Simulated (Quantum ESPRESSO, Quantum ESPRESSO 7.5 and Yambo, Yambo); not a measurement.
# A GW chain in Yambo: SnS (Pnma)

How does a plane-wave GW calculation on SnS (Pnma) run from the first input to the gap?

Main program and level: Quantum ESPRESSO 7.5 and Yambo 5.3.0; PBE and many-body steps on it, plane waves.

**What was measured.**

- Gap 1.16 eV: fundamental indirect gap E0 (VBM on Gamma-X to CBM on Gamma-Y); x-polarised optical absorption, Tauc plot; 20 K; bulk crystal (exfoliated Bridgman single crystal, intrinsic p-type) (“Linear dichroism of the optical properties of SnS and SnSe van der Waals crystals”, 2024, arxiv:2409.17412).

- Gap 1.39 eV: fundamental direct gap E0 on the Gamma-X line (zigzag direction), approximate; spectroscopic ellipsometry; 27 K; bulk crystal (single crystal, temperature-gradient growth) (“Anisotropic Behavior of Excitons in Single Crystal alpha-SnS”, 2020, arxiv:2007.03449).

- Gap 1.07 eV: experimental band gap of bulk SnS, quoted; ceramic (bulk SnS from earlier work) (quoted in “Enhanced Thermoelectric Performance of Tin(II) Sulfide Thin Films Prepared by Aerosol Assisted Chemical Vapor Deposition”, 2023, pmc:10131136).

- Gap 1.29 eV: direct gap from Tauc plot, p-type film, Tsub 333 C; UV-Vis-IR transmittance, Tauc plot; film (RF-sputtered Cl-containing p-type film without S plasma, 190 nm) on SiO2 glass (“n-type electrical conduction in SnS thin films”, 2021, arxiv:2107.05280).

- Gap 1.05 eV: indirect optical gap; diffuse reflectance UV-Vis spectroscopy; ceramic (sintered textured pellet) (“Topotactic anion-exchange in thermoelectric nanostructured layered tin chalcogenides with reduced selenium content”, 2018, pmc:5939836).

This is a selection; 5 further reports are not listed.

## Step 1: The starting structure

Symmetry: Pnma, No. 62, orthorhombic system. The conventional cell has a = 11.200 Å, b = 3.987 Å, c = 4.334 Å, α = 90.00°, β = 90.00°, γ = 90.00°. Sn has 3 S at 2.63 to 2.67 Å nearest. Nearest to S lie 3 Sn at 2.63 to 2.67 Å. Farther neighbours and most contacts between anions are not listed.

The cell and positions come from the Crystallography Open Database and are kept as given unless a step says otherwise.

## Step 2: Ground state

This step: Quantum ESPRESSO 7.5; DFT, PBE, plane waves, norm-conserving pseudopotentials.

The ground-state density comes first.

Contents of pw.in:

```
&control
  calculation = 'scf'
  prefix = 'x'
  outdir = 'o'
  pseudo_dir = 'pseudo'
/
&system
  ibrav = 0
  nat = 8
  ntyp = 2
  ecutwfc = 84.0
  nbnd = 64
  force_symmorphic = .true.
/
&electrons
  conv_thr = 1e-10
  electron_maxstep = 80
  mixing_beta = 0.5
/
ATOMIC_SPECIES
  Sn 118.71 Sn.upf
  S 32.06 S.upf
CELL_PARAMETERS angstrom
  11.2000000000 0.0000000000 0.0000000000
  0.0000000000 3.9870000000 0.0000000000
  0.0000000000 0.0000000000 4.3340000000
ATOMIC_POSITIONS crystal
  Sn 0.1194000000 0.2500000000 0.1198000000
  Sn 0.3806000000 0.7500000000 0.6198000000
  Sn 0.6194000000 0.2500000000 0.3802000000
  Sn 0.8806000000 0.7500000000 0.8802000000
  S 0.8508000000 0.2500000000 0.4793000000
  S 0.6492000000 0.7500000000 0.9793000000
  S 0.3508000000 0.2500000000 0.0207000000
  S 0.1492000000 0.7500000000 0.5207000000
K_POINTS automatic
  2 6 6 0 0 0
```

The run is started by

```sh
$ OMP_NUM_THREADS=1 mpirun -n 8 pw.x -nk 8 -in pw.in > pw.out
```

Log:

```text
Program PWSCF v.7.5 starts

     This program is part of the open-source Quantum ESPRESSO suite
     for quantum simulation of materials; please cite
         "P. Giannozzi et al., J. Phys.:Condens. Matter 21 395502 (2009);
         "P. Giannozzi et al., J. Phys.:Condens. Matter 29 465901 (2017);
         "P. Giannozzi et al., J. Chem. Phys. 152 154105 (2020);
     in publications or presentations arising from this work. More details at
     Message from routine setup:
     using ibrav=0 with symmetry is DISCOURAGED, use correct ibrav instead

     G-vector sticks info

     bravais-lattice index     =            0
     lattice parameter (alat)  =      21.1649  a.u.
     unit-cell volume          =    1306.0198 (a.u.)^3
     number of atoms/cell      =            8
     number of atomic types    =            2
     number of electrons       =       112.00
     number of Kohn-Sham states=           64
     kinetic-energy cutoff     =      84.0000  Ry
     charge density cutoff     =     336.0000  Ry
     scf convergence threshold =      1.0E-10
     mixing beta               =       0.5000
     number of iterations used =            8  plain     mixing
     Exchange-correlation= PBE
                           (   1   4   3   4   0   0   0)

     celldm(1)=  21.164933  celldm(2)=   0.000000  celldm(3)=   0.000000
     celldm(4)=   0.000000  celldm(5)=   0.000000  celldm(6)=   0.000000

     crystal axes: (cart. coord. in units of alat)
               a(1) = (   1.000000   0.000000   0.000000 )
               a(2) = (   0.000000   0.355982   0.000000 )
               a(3) = (   0.000000   0.000000   0.386964 )

     reciprocal axes: (cart. coord. in units 2 pi/alat)
               b(1) = (  1.000000  0.000000  0.000000 )
               b(2) = (  0.000000  2.809130  0.000000 )
               b(3) = (  0.000000  0.000000  2.584218 )
     Pseudo is Norm-conserving + core correction, Zval = 22.0
     Generated using ONCVPSP code by D. R. Hamann
     Using radial grid of 1628 points,  6 beta functions with:
     Pseudo is Norm-conserving + core correction, Zval =  6.0
     Generated using ONCVPSP code by D. R. Hamann
     Using radial grid of 1146 points,  6 beta functions with:
     Sn               22.00   118.71000     Sn( 1.00)
     S                 6.00    32.06000     S ( 1.00)

      2 Sym. Ops., with inversion, found

   Cartesian axes

     site n.     atom                  positions (alat units)
         1        Sn     tau(   1) = (   0.1194000   0.0889955   0.0463583  )
         2        Sn     tau(   2) = (   0.3806000   0.2669866   0.2398405  )
         3        Sn     tau(   3) = (   0.6194000   0.0889955   0.1471238  )
         4        Sn     tau(   4) = (   0.8806000   0.2669866   0.3406060  )
         5        S      tau(   5) = (   0.8508000   0.0889955   0.1854720  )
         6        S      tau(   6) = (   0.6492000   0.2669866   0.3789541  )
         7        S      tau(   7) = (   0.3508000   0.0889955   0.0080102  )
         8        S      tau(   8) = (   0.1492000   0.2669866   0.2014923  )

     number of k points=    40
                       cart. coord. in units 2pi/alat
        k(    1) = (   0.0000000   0.0000000   0.0000000), wk =   0.0277778
        k(    2) = (   0.0000000   0.0000000   0.4307030), wk =   0.0555556
        k(    3) = (   0.0000000   0.0000000   0.8614059), wk =   0.0555556
        k(    4) = (   0.0000000   0.0000000  -1.2921089), wk =   0.0277778
        k(    5) = (   0.0000000   0.4681883   0.0000000), wk =   0.0555556
        k(    6) = (   0.0000000   0.4681883   0.4307030), wk =   0.0555556
        k(    7) = (   0.0000000   0.4681883   0.8614059), wk =   0.0555556
        k(    8) = (   0.0000000   0.4681883  -1.2921089), wk =   0.0555556
        k(    9) = (   0.0000000   0.9363766   0.0000000), wk =   0.0555556
        k(   10) = (   0.0000000   0.9363766   0.4307030), wk =   0.0555556
     [... 28 further rows ...]
        k(   39) = (   0.5000000   0.9363766  -0.4307030), wk =   0.0555556
        k(   40) = (   0.5000000   0.9363766  -0.8614059), wk =   0.0555556

     Dense  grid:   135803 G-vectors     FFT dimensions: ( 125,  45,  48)

     Initial potential from superposition of free atoms

     starting charge     111.9937, renormalised to     112.0000
     Starting wfcs are   68 randomized atomic wfcs

     per-process dynamical memory:   196.7 Mb

     Self-consistent Calculation

     iteration #  1     ecut=    84.00 Ry     beta= 0.50

     Threshold (ethr) on eigenvalues was too large:
     Diagonalizing with lowered threshold

     total energy              =   -1861.01066297 Ry
     estimated scf accuracy    <       0.35485483 Ry

     iteration #  2     ecut=    84.00 Ry     beta= 0.50

     total energy              =   -1861.10136900 Ry
     estimated scf accuracy    <       0.05853430 Ry

     iteration #  3     ecut=    84.00 Ry     beta= 0.50

     total energy              =   -1861.11199489 Ry
     estimated scf accuracy    <       0.00461293 Ry

     iteration #  4     ecut=    84.00 Ry     beta= 0.50

     total energy              =   -1861.11251548 Ry
     estimated scf accuracy    <       0.00085734 Ry

     iteration #  5     ecut=    84.00 Ry     beta= 0.50

     total energy              =   -1861.11259738 Ry
     estimated scf accuracy    <       0.00004179 Ry

     iteration #  6     ecut=    84.00 Ry     beta= 0.50

     total energy              =   -1861.11259856 Ry
     estimated scf accuracy    <       0.00005687 Ry

     iteration #  7     ecut=    84.00 Ry     beta= 0.50

     total energy              =   -1861.11260837 Ry
     estimated scf accuracy    <       0.00000549 Ry

     iteration #  8     ecut=    84.00 Ry     beta= 0.50

     total energy              =   -1861.11260925 Ry
     estimated scf accuracy    <       0.00000040 Ry

     iteration #  9     ecut=    84.00 Ry     beta= 0.50

     total energy              =   -1861.11260934 Ry
     estimated scf accuracy    <       0.00000003 Ry

     iteration # 10     ecut=    84.00 Ry     beta= 0.50

     total energy              =   -1861.11260935 Ry
     estimated scf accuracy    <          1.7E-09 Ry

     iteration # 11     ecut=    84.00 Ry     beta= 0.50

     total energy              =   -1861.11260935 Ry
     estimated scf accuracy    <          2.5E-10 Ry

     iteration # 12     ecut=    84.00 Ry     beta= 0.50

     End of self-consistent calculation

          k = 0.0000 0.0000 0.0000 ( 16887 PWs)   bands (ev):

  -119.7613-119.7613-119.7613-119.7613 -75.5545 -75.5545 -75.5545 -75.5545
   -75.5468 -75.5467 -75.5465 -75.5465 -75.5034 -75.5034 -75.5030 -75.5029
   -11.7683 -11.7498 -11.7460 -11.7378 -11.7341 -11.7285 -11.7280 -11.7244
   -11.7233 -11.7215 -11.7202 -11.7098 -11.7051 -11.7011 -11.6797 -11.6794
   -11.6672 -11.6658 -11.6611 -11.6486  -4.3130  -3.9903  -3.0516  -2.5564
     2.2967   3.3779   3.9805   4.8523   4.8729   5.9095   6.0102   6.0908
     6.3635   6.4032   7.1234   7.4125   7.6338   8.3528   8.7477   9.0104
    10.4837  12.4741  12.5183  12.5860  12.8970  13.2745  13.6803  14.4814

          k = 0.0000 0.0000 0.4307 ( 16908 PWs)   bands (ev):

  -119.7614-119.7614-119.7613-119.7613 -75.5546 -75.5545 -75.5545 -75.5545
   -75.5467 -75.5467 -75.5465 -75.5465 -75.5034 -75.5034 -75.5030 -75.5029
   -11.7661 -11.7488 -11.7465 -11.7380 -11.7355 -11.7313 -11.7286 -11.7236
   -11.7213 -11.7201 -11.7174 -11.7101 -11.7042 -11.7008 -11.6808 -11.6772
[...]
k = 0.0000 0.0000 0.8614 ( 16994 PWs)   bands (ev):

  -119.7614-119.7614-119.7614-119.7614 -75.5546 -75.5546 -75.5545 -75.5545
[...]
-11.7176 -11.7137 -11.7116 -11.7096 -11.7044 -11.7002 -11.6804 -11.6744
   -11.6727 -11.6698 -11.6578 -11.6517  -3.8346  -3.5450  -3.1063  -2.7717
     1.4238   2.3645   2.7591   3.4953   4.9645   6.3687   6.6108   6.9315
     7.3129   7.3540   7.4696   7.6452   8.1243   8.9846   9.0072   9.4375
    10.7297  11.3511  11.4088  11.7874  12.0911  12.5828  12.5840  13.2240

          k = 0.0000 0.0000-1.2921 ( 16968 PWs)   bands (ev):

     [... further k-points ...]

     highest occupied, lowest unoccupied level (ev):     9.4932   10.3373

!    total energy              =   -1861.11260935 Ry
     estimated scf accuracy    <          1.4E-11 Ry

     The total energy is the sum of the following terms:
     one-electron contribution =   -1298.98572533 Ry
     hartree contribution      =     648.29487649 Ry
     xc contribution           =    -241.43806728 Ry
     ewald contribution        =    -968.98369324 Ry

     convergence has been achieved in  12 iterations

     XML data file, charge density, pseudopotentials, collected wavefunctions

=------------------------------------------------------------------------------=
   JOB DONE.
=------------------------------------------------------------------------------=
```

Wall time 1.8 min (8 MPI ranks of Arm Neoverse V2, shared host); peak memory 2.5 GiB.

This step gave:

```
total energy               : -25321.7270 eV
gap                        : 0.8441 eV
k of the valence top       : -0.5, 0, -0.5
k of the conduction bottom : 0, 0.3333, 0
least direct gap           : 0.9799 eV
```

The gap is indirect, with the least direct gap 0.14 eV higher.

(Continued in part 2 of 3.)

[Paths, hosts, dates, memory and timing lines, banners, echoed tables and standing remarks are left out of the program output.]

[Logs are printed without paths, hosts, clocks, repeated set-up lines and the standing remarks that a program may print on its own settings, such as how far it seeks lower states.]

[Runs of the session that timed out or met a known fault of the program may be left out.]

[Hosts, paths, dates, database ids (printed as entryN), source tags and the programs' standing remarks are cut or masked in the printed files.]
